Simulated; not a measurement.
## A scaling study of G0W0 on NaHO (Cmcm)

Aim: time one G0W0 calculation on NaHO (Cmcm) in larger cells, without symmetry and on fewer threads.

Main program and level: unnamed code; G0W0 on LDA, plane waves, PAW.

This is a report of a sequence of runs, with most program output left out.

### Step 1. Set-up

It takes space group Cmcm (No. 63, orthorhombic). Conventional cell: a = 3.369 Å, b = 10.903 Å, c = 3.353 Å, α = 90.00°, β = 90.00°, γ = 90.00°. Na has 5 O at 2.28 to 2.40 Å nearest. Nearest to H lie 1 O at 0.97 Å. Nearest to O lie 1 H at 0.97 Å and 5 Na at 2.28 to 2.40 Å. Farther neighbours and most contacts between anions are not listed.

The cell and positions are those that the Materials Project relaxed with its own functionals (PBE, PBE+U or r2SCAN), kept fixed. The default PAW set here is soft_2. Its files were made with PBE.

### Step 2. 6 atoms (1×1×1 cells), 4×4×4 mesh

G0W0 replaces the xc potential by the self-energy, built once from these orbitals. Only a window of levels is corrected, while the sums run over the empty bands that the input names.

input.yaml

```yaml
crystal:
  lattice:
    - [1.6842936936, -5.4512584206, 0.0]
    - [1.6842936936, 5.4512584206, 0.0]
    - [0.0, 0.0, 3.3531446]
  atoms:
    - { symbol: Na, position: [0.339311, 0.660689, 0.25] }
    - { symbol: Na, position: [0.660689, 0.339311, 0.75] }
    - { symbol: H, position: [0.04195634, 0.95804366, 0.25] }
    - { symbol: H, position: [0.95804366, 0.04195634, 0.75] }
    - { symbol: O, position: [0.86952565, 0.13047435, 0.75] }
    - { symbol: O, position: [0.13047435, 0.86952565, 0.25] }
kpoints:
  mp_grid: { grid: [4, 4, 4] }
hamiltonian:
  xc: lda
scf:
  occupations: { method: fixed }
gw:
  n_empty_bands: 64
  ecut_chi: 60.0
  qp_bands: [v1, c1]
  qp_kpoints: band_edges
  screening: { model: contour_deformation }
```

Command:

```console
$ dft run input.yaml --threads 16 --pin off --max-ram 36864MiB --backend cpu --events-out ev --progress --plain --runs-dir out
```

Run time: 6.1 s. Hardware: 16 threads of Arm Neoverse V1, shared host; peak memory 0.56 GiB.

Numbers from this step:

```
bands summed                                 : 80
RPA ε∞ on this mesh (eigenvalues)            : 2.302, 2.415, 2.601
plane waves in the screening matrix          : 69
q-points in the mesh                         : 64
G0W0 gap on the mesh                         : 5.530 eV
k of the valence top                         : 0, 0, 0
k of the conduction bottom                   : 0, 0, 0
starting gap on the mesh                     : 2.898 eV
Z at the valence top                         : 0.7625
Z at the conduction bottom                   : 0.8455
least direct G0W0 gap on the computed points : 5.530 eV
```

The gap on the mesh goes from 2.90 eV to 5.53 eV, a correction of +2.63 eV. Between the two edge states, bare exchange in place of the xc potential would open the gap by 10.36 eV, and correlation takes back 7.73 eV.

### Step 3. No symmetry, 4×4×4 mesh

input.yaml, as its differences from that of step 2:

```diff
@@ -12,2 +12,3 @@
     - { symbol: O, position: [0.13047435, 0.86952565, 0.25] }
+  symmetry: { detect: false }
 kpoints:
```

Wall time 17 s (16 threads); peak memory 0.8 GiB.

Numbers from this step:

| Property | Result |
| --- | --- |
| bands summed | 80 |
| RPA ε∞ on this mesh (eigenvalues) | 2.302, 2.415, 2.601 |
| plane waves in the screening matrix | 69 |
| G0W0 gap on the mesh | 5.530 eV |
| k of the valence top | 0, 0, 0 |
| k of the conduction bottom | 0, 0, 0 |
| starting gap on the mesh | 2.898 eV |
| least direct G0W0 gap on the computed points | 5.530 eV |

Against the run with 4×4×4 mesh, 64 empty bands, screening to 60 eV, the gap moves by +0.000 eV.

### Step 4. 1 thread, 4×4×4 mesh

input.yaml, as its differences from that of step 3:

```diff
@@ -12,3 +12,2 @@
     - { symbol: O, position: [0.13047435, 0.86952565, 0.25] }
-  symmetry: { detect: false }
 kpoints:
```

Command:

```console
$ dft run input.yaml --threads 1 --pin off --max-ram 36864MiB --backend cpu --events-out ev --progress --plain --runs-dir out
```

The job ended after 49 s (1 thread; peak memory 0.32 GiB).

(Unchanged from step 3.)

Against the run with 4×4×4 mesh, 64 empty bands, screening to 60 eV, the gap moves by +0.000 eV.

### Step 5. 2 threads, 4×4×4 mesh

input.yaml is that of step 4.

Command:

```console
$ dft run input.yaml --threads 2 --pin off --max-ram 36864MiB --backend cpu --events-out ev --progress --plain --runs-dir out
```

Elapsed: 26 s, on 2 threads; peak memory 0.32 GiB; 50 s of CPU time.

(Unchanged from step 3.)

Against the run with 4×4×4 mesh, 64 empty bands, screening to 60 eV, the gap moves by +0.000 eV.

### Step 6. 4 threads, 4×4×4 mesh

input.yaml is that of step 5.

Command:

```console
$ dft run input.yaml --threads 4 --pin off --max-ram 36864MiB --backend cpu --events-out ev --progress --plain --runs-dir out
```

Wall time 14 s (4 threads); peak memory 0.34 GiB.

(Unchanged from step 3.)

Against the run with 4×4×4 mesh, 64 empty bands, screening to 60 eV, the gap moves by +0.000 eV.

### Step 7. 8 threads, 4×4×4 mesh

input.yaml is that of step 6.

Command:

```console
$ dft run input.yaml --threads 8 --pin off --max-ram 36864MiB --backend cpu --events-out ev --progress --plain --runs-dir out
```

Elapsed: 8.6 s, on 8 threads; peak memory 0.41 GiB.

(Unchanged from step 3.)

Against the run with 4×4×4 mesh, 64 empty bands, screening to 60 eV, the gap moves by +0.000 eV.

### Step 8. 12 atoms (1×1×2 cells), 4×4×2 mesh

input.yaml

```yaml
crystal:
  lattice:
    - [1.6842936936, -5.4512584206, 0.0]
    - [1.6842936936, 5.4512584206, 0.0]
    - [0.0, 0.0, 6.7062892]
  atoms:
    - { symbol: Na, position: [0.339311, 0.660689, 0.125] }
    - { symbol: Na, position: [0.660689, 0.339311, 0.375] }
    - { symbol: H, position: [0.04195634, 0.95804366, 0.125] }
    - { symbol: H, position: [0.95804366, 0.04195634, 0.375] }
    - { symbol: O, position: [0.86952565, 0.13047435, 0.375] }
    - { symbol: O, position: [0.13047435, 0.86952565, 0.125] }
    - { symbol: Na, position: [0.339311, 0.660689, 0.625] }
    - { symbol: Na, position: [0.660689, 0.339311, 0.875] }
    - { symbol: H, position: [0.04195634, 0.95804366, 0.625] }
    - { symbol: H, position: [0.95804366, 0.04195634, 0.875] }
    - { symbol: O, position: [0.86952565, 0.13047435, 0.875] }
    - { symbol: O, position: [0.13047435, 0.86952565, 0.625] }
kpoints:
  mp_grid: { grid: [4, 4, 2] }
hamiltonian:
  xc: lda
scf:
  occupations: { method: fixed }
gw:
  n_empty_bands: 128
  ecut_chi: 60.0
  qp_bands: [v1, c1]
  qp_kpoints: band_edges
  screening: { model: contour_deformation }
```

Command:

```console
$ dft run input.yaml --threads 16 --pin off --max-ram 36864MiB --backend cpu --events-out ev --progress --plain --runs-dir out
```

Wall time 14 s (16 threads); peak memory 1.3 GiB.

This step gave:

- bands summed: 160
- RPA ε∞ on this mesh (eigenvalues): 2.302, 2.415, 2.601
- plane waves in the screening matrix: 137
- G0W0 gap on the mesh: 5.530 eV
- k of the valence top: 0, 0, 0
- k of the conduction bottom: 0, 0, 0
- starting gap on the mesh: 2.898 eV
- least direct G0W0 gap on the computed points: 5.530 eV

The gap on the mesh goes from 2.90 eV to 5.53 eV, a correction of +2.63 eV. Between the two edge states, bare exchange in place of the xc potential would open the gap by 10.36 eV, and correlation takes back 7.73 eV.

### Step 9. 24 atoms (2×1×2 cells), 2×4×2 mesh

input.yaml

```yaml
crystal:
  lattice:
    - [3.3685873872, -10.9025168412, 0.0]
    - [1.6842936936, 5.4512584206, 0.0]
    - [0.0, 0.0, 6.7062892]
  atoms:
    - { symbol: Na, position: [0.1696555, 0.660689, 0.125] }
    - { symbol: Na, position: [0.3303445, 0.339311, 0.375] }
    - { symbol: H, position: [0.02097817, 0.95804366, 0.125] }
    - { symbol: H, position: [0.47902183, 0.04195634, 0.375] }
    - { symbol: O, position: [0.434762825, 0.13047435, 0.375] }
    - { symbol: O, position: [0.065237175, 0.86952565, 0.125] }
    - { symbol: Na, position: [0.1696555, 0.660689, 0.625] }
    - { symbol: Na, position: [0.3303445, 0.339311, 0.875] }
    - { symbol: H, position: [0.02097817, 0.95804366, 0.625] }
    - { symbol: H, position: [0.47902183, 0.04195634, 0.875] }
    - { symbol: O, position: [0.434762825, 0.13047435, 0.875] }
    - { symbol: O, position: [0.065237175, 0.86952565, 0.625] }
    - { symbol: Na, position: [0.6696555, 0.660689, 0.125] }
    - { symbol: Na, position: [0.8303445, 0.339311, 0.375] }
    - { symbol: H, position: [0.52097817, 0.95804366, 0.125] }
    - { symbol: H, position: [0.97902183, 0.04195634, 0.375] }
    - { symbol: O, position: [0.934762825, 0.13047435, 0.375] }
    - { symbol: O, position: [0.565237175, 0.86952565, 0.125] }
    - { symbol: Na, position: [0.6696555, 0.660689, 0.625] }
    - { symbol: Na, position: [0.8303445, 0.339311, 0.875] }
    - { symbol: H, position: [0.52097817, 0.95804366, 0.625] }
    - { symbol: H, position: [0.97902183, 0.04195634, 0.875] }
    - { symbol: O, position: [0.934762825, 0.13047435, 0.875] }
    - { symbol: O, position: [0.565237175, 0.86952565, 0.625] }
kpoints:
  mp_grid: { grid: [2, 4, 2] }
hamiltonian:
  xc: lda
scf:
  occupations: { method: fixed }
gw:
  n_empty_bands: 256
  ecut_chi: 60.0
  qp_bands: [v1, c1]
  qp_kpoints: band_edges
  screening: { model: contour_deformation }
```

Elapsed: 61 s, on 16 threads; peak memory 3.6 GiB; 15 min of CPU time.

Numbers from this step:

```
bands summed                                 : 320
RPA ε∞ on this mesh (eigenvalues)            : 2.302, 2.415, 2.601
plane waves in the screening matrix          : 273
G0W0 gap on the mesh                         : 5.530 eV
k of the valence top                         : 0, 0, 0
k of the conduction bottom                   : 0, 0, 0
starting gap on the mesh                     : 2.898 eV
least direct G0W0 gap on the computed points : 5.530 eV
```

The gap on the mesh goes from 2.90 eV to 5.53 eV, a correction of +2.63 eV. Between the two edge states, bare exchange in place of the xc potential would open the gap by 10.36 eV, and correlation takes back 7.73 eV.

### Step 10. 48 atoms (2×2×2 cells), 2×2×2 mesh

input.yaml

```yaml
crystal:
  lattice:
    - [3.3685873872, -10.9025168412, 0.0]
    - [3.3685873872, 10.9025168412, 0.0]
    - [0.0, 0.0, 6.7062892]
  atoms:
    - { symbol: Na, position: [0.1696555, 0.3303445, 0.125] }
    - { symbol: Na, position: [0.3303445, 0.1696555, 0.375] }
    - { symbol: H, position: [0.02097817, 0.47902183, 0.125] }
    - { symbol: H, position: [0.47902183, 0.02097817, 0.375] }
    - { symbol: O, position: [0.434762825, 0.065237175, 0.375] }
    - { symbol: O, position: [0.065237175, 0.434762825, 0.125] }
    - { symbol: Na, position: [0.1696555, 0.3303445, 0.625] }
    - { symbol: Na, position: [0.3303445, 0.1696555, 0.875] }
[... 36 atom lines left out ...]
    - { symbol: H, position: [0.52097817, 0.97902183, 0.625] }
    - { symbol: H, position: [0.97902183, 0.52097817, 0.875] }
    - { symbol: O, position: [0.934762825, 0.565237175, 0.875] }
    - { symbol: O, position: [0.565237175, 0.934762825, 0.625] }
kpoints:
  mp_grid: { grid: [2, 2, 2] }
hamiltonian:
  xc: lda
scf:
  occupations: { method: fixed }
gw:
  n_empty_bands: 512
  ecut_chi: 60.0
  qp_bands: [v1, c1]
  qp_kpoints: band_edges
  screening: { model: contour_deformation }
```

It took 2.4 min on 16 threads; peak memory 8.2 GiB; 36 min of CPU time.

Numbers from this step:

* bands summed: 640
* RPA ε∞ on this mesh (eigenvalues): 2.302, 2.415, 2.601
* plane waves in the screening matrix: 529
* G0W0 gap on the mesh: 5.530 eV
* k of the valence top: 0, 0, 0
* k of the conduction bottom: 0, 0, 0
* starting gap on the mesh: 2.898 eV
* least direct G0W0 gap on the computed points: 5.530 eV

The gap on the mesh goes from 2.90 eV to 5.53 eV, a correction of +2.63 eV. Between the two edge states, bare exchange in place of the xc potential would open the gap by 10.36 eV, and correlation takes back 7.73 eV.

### Step 11. 96 atoms (2×2×4 cells), 2×2×1 mesh

input.yaml

```yaml
crystal:
  lattice:
    - [3.3685873872, -10.9025168412, 0.0]
    - [3.3685873872, 10.9025168412, 0.0]
    - [0.0, 0.0, 13.4125784]
  atoms:
    - { symbol: Na, position: [0.1696555, 0.3303445, 0.0625] }
    - { symbol: Na, position: [0.3303445, 0.1696555, 0.1875] }
    - { symbol: H, position: [0.02097817, 0.47902183, 0.0625] }
    - { symbol: H, position: [0.47902183, 0.02097817, 0.1875] }
    - { symbol: O, position: [0.434762825, 0.065237175, 0.1875] }
    - { symbol: O, position: [0.065237175, 0.434762825, 0.0625] }
    - { symbol: Na, position: [0.1696555, 0.3303445, 0.3125] }
    - { symbol: Na, position: [0.3303445, 0.1696555, 0.4375] }
    - { symbol: H, position: [0.02097817, 0.47902183, 0.3125] }
    - { symbol: H, position: [0.47902183, 0.02097817, 0.4375] }
    - { symbol: O, position: [0.434762825, 0.065237175, 0.4375] }
    - { symbol: O, position: [0.065237175, 0.434762825, 0.3125] }
    - { symbol: Na, position: [0.1696555, 0.3303445, 0.5625] }
    - { symbol: Na, position: [0.3303445, 0.1696555, 0.6875] }
    - { symbol: H, position: [0.02097817, 0.47902183, 0.5625] }
    - { symbol: H, position: [0.47902183, 0.02097817, 0.6875] }
    - { symbol: O, position: [0.434762825, 0.065237175, 0.6875] }
    - { symbol: O, position: [0.065237175, 0.434762825, 0.5625] }
    - { symbol: Na, position: [0.1696555, 0.3303445, 0.8125] }
    - { symbol: Na, position: [0.3303445, 0.1696555, 0.9375] }
    - { symbol: H, position: [0.02097817, 0.47902183, 0.8125] }
    - { symbol: H, position: [0.47902183, 0.02097817, 0.9375] }
    - { symbol: O, position: [0.434762825, 0.065237175, 0.9375] }
    - { symbol: O, position: [0.065237175, 0.434762825, 0.8125] }
    - { symbol: Na, position: [0.1696555, 0.8303445, 0.0625] }
    - { symbol: Na, position: [0.3303445, 0.6696555, 0.1875] }
    - { symbol: H, position: [0.02097817, 0.97902183, 0.0625] }
    - { symbol: H, position: [0.47902183, 0.52097817, 0.1875] }
    - { symbol: O, position: [0.434762825, 0.565237175, 0.1875] }
    - { symbol: O, position: [0.065237175, 0.934762825, 0.0625] }
[... 60 atom lines left out ...]
    - { symbol: Na, position: [0.6696555, 0.8303445, 0.8125] }
    - { symbol: Na, position: [0.8303445, 0.6696555, 0.9375] }
    - { symbol: H, position: [0.52097817, 0.97902183, 0.8125] }
    - { symbol: H, position: [0.97902183, 0.52097817, 0.9375] }
    - { symbol: O, position: [0.934762825, 0.565237175, 0.9375] }
    - { symbol: O, position: [0.565237175, 0.934762825, 0.8125] }
kpoints:
  mp_grid: { grid: [2, 2, 1] }
hamiltonian:
  xc: lda
scf:
  occupations: { method: fixed }
gw:
  n_empty_bands: 1024
  ecut_chi: 60.0
  qp_bands: [v1, c1]
  qp_kpoints: band_edges
  screening: { model: contour_deformation }
```

Run time: 7.2 min. Hardware: 16 threads; peak memory 18 GiB.

Numbers from this step:

```yaml
bands_summed: 1280
rpa_eps_infinity_on_this_mesh_eigenvalues: 2.302, 2.415, 2.601
plane_waves_in_the_screening_matrix: 1061
g0w0_gap_on_the_mesh: 5.530 eV
k_of_the_valence_top: 0, 0, 0
k_of_the_conduction_bottom: 0, 0, 0
starting_gap_on_the_mesh: 2.898 eV
least_direct_g0w0_gap_on_the_computed_points: 5.530 eV
```

The gap on the mesh goes from 2.90 eV to 5.53 eV, a correction of +2.63 eV. Between the two edge states, bare exchange in place of the xc potential would open the gap by 10.36 eV, and correlation takes back 7.73 eV.

### Step 12. The runs together

A supercell on the folded mesh samples the same points as the primitive cell, so the gap should stay. Times are wall times on shared hardware, named with each run.

| run | mesh | irreducible k | bands | screening plane waves | threads | gap (eV) | time | CPU time | host memory (GiB) |
| --- | --- | --- | --- | --- | --- | --- | --- | --- | --- |
| 6 atoms (1×1×1 cells) | 4×4×4 | 21 | 80 | 69 | 16 | 5.530 | 6.1 s | 74 s | 0.56 |
| no symmetry | 4×4×4 | 36 | 80 | 69 | 16 | 5.530 | 17 s | 3.6 min | 0.80 |
| 1 thread | 4×4×4 | 21 | 80 | 69 | 1 | 5.530 | 49 s | 49 s | 0.32 |
| 2 threads | 4×4×4 | 21 | 80 | 69 | 2 | 5.530 | 26 s | 50 s | 0.32 |
| 4 threads | 4×4×4 | 21 | 80 | 69 | 4 | 5.530 | 14 s | 52 s | 0.34 |
| 8 threads | 4×4×4 | 21 | 80 | 69 | 8 | 5.530 | 8.6 s | 57 s | 0.41 |
| 12 atoms (1×1×2 cells) | 4×4×2 | 14 | 160 | 137 | 16 | 5.530 | 14 s | 3.3 min | 1.3 |
| 24 atoms (2×1×2 cells) | 2×4×2 | 12 | 320 | 273 | 16 | 5.530 | 61 s | 15 min | 3.6 |
| 48 atoms (2×2×2 cells) | 2×2×2 | 6 | 640 | 529 | 16 | 5.530 | 2.4 min | 36 min | 8.2 |
| 96 atoms (2×2×4 cells) | 2×2×1 | 3 | 1280 | 1061 | 16 | 5.530 | 7.2 min | 1.7 h | 18 |

### Step 13. What came out

```yaml
6_atoms_1x1x1_cells: 6.1 s, gap 5.53 eV
no_symmetry: 17 s, gap 5.53 eV
1_thread: 49 s, gap 5.53 eV
2_threads: 26 s, gap 5.53 eV
4_threads: 14 s, gap 5.53 eV
8_threads: 8.6 s, gap 5.53 eV
12_atoms_1x1x2_cells: 14 s, gap 5.53 eV
24_atoms_2x1x2_cells: 61 s, gap 5.53 eV
48_atoms_2x2x2_cells: 2.4 min, gap 5.53 eV
96_atoms_2x2x4_cells: 7.2 min, gap 5.53 eV
```

**Reading.** From 6 to 96 atoms the gap stays within 0.000 eV, while the time grows 71-fold. Over the last step it grows as about the power 1.6 of the size; fewer k points offset part of the fourth-power cost of the screening. Without symmetry the mesh holds 36 points in place of 21, the run takes 2.8 times as long and the gap changes by +0.000 eV. Going from 1 to 16 threads speeds the run 8.0-fold, an efficiency of about 50 %. The host was shared, so single times are good to a factor of about two.

[Paths, hosts, dates, memory and timing lines, banners, echoed tables and standing remarks are left out of the program output.]

[Logs are printed without paths, hosts, clocks, repeated set-up lines and the standing remarks that a program may print on its own settings, such as how far it seeks lower states.]

[Runs of the session that timed out or met a known fault of the program may be left out.]

[Cells called generated may have been cut or substituted from an entry of the Crystallography Open Database or the Materials Project.]

[Hosts, paths, dates, database ids (printed as entryN), source tags and the programs' standing remarks are cut or masked in the printed files.]
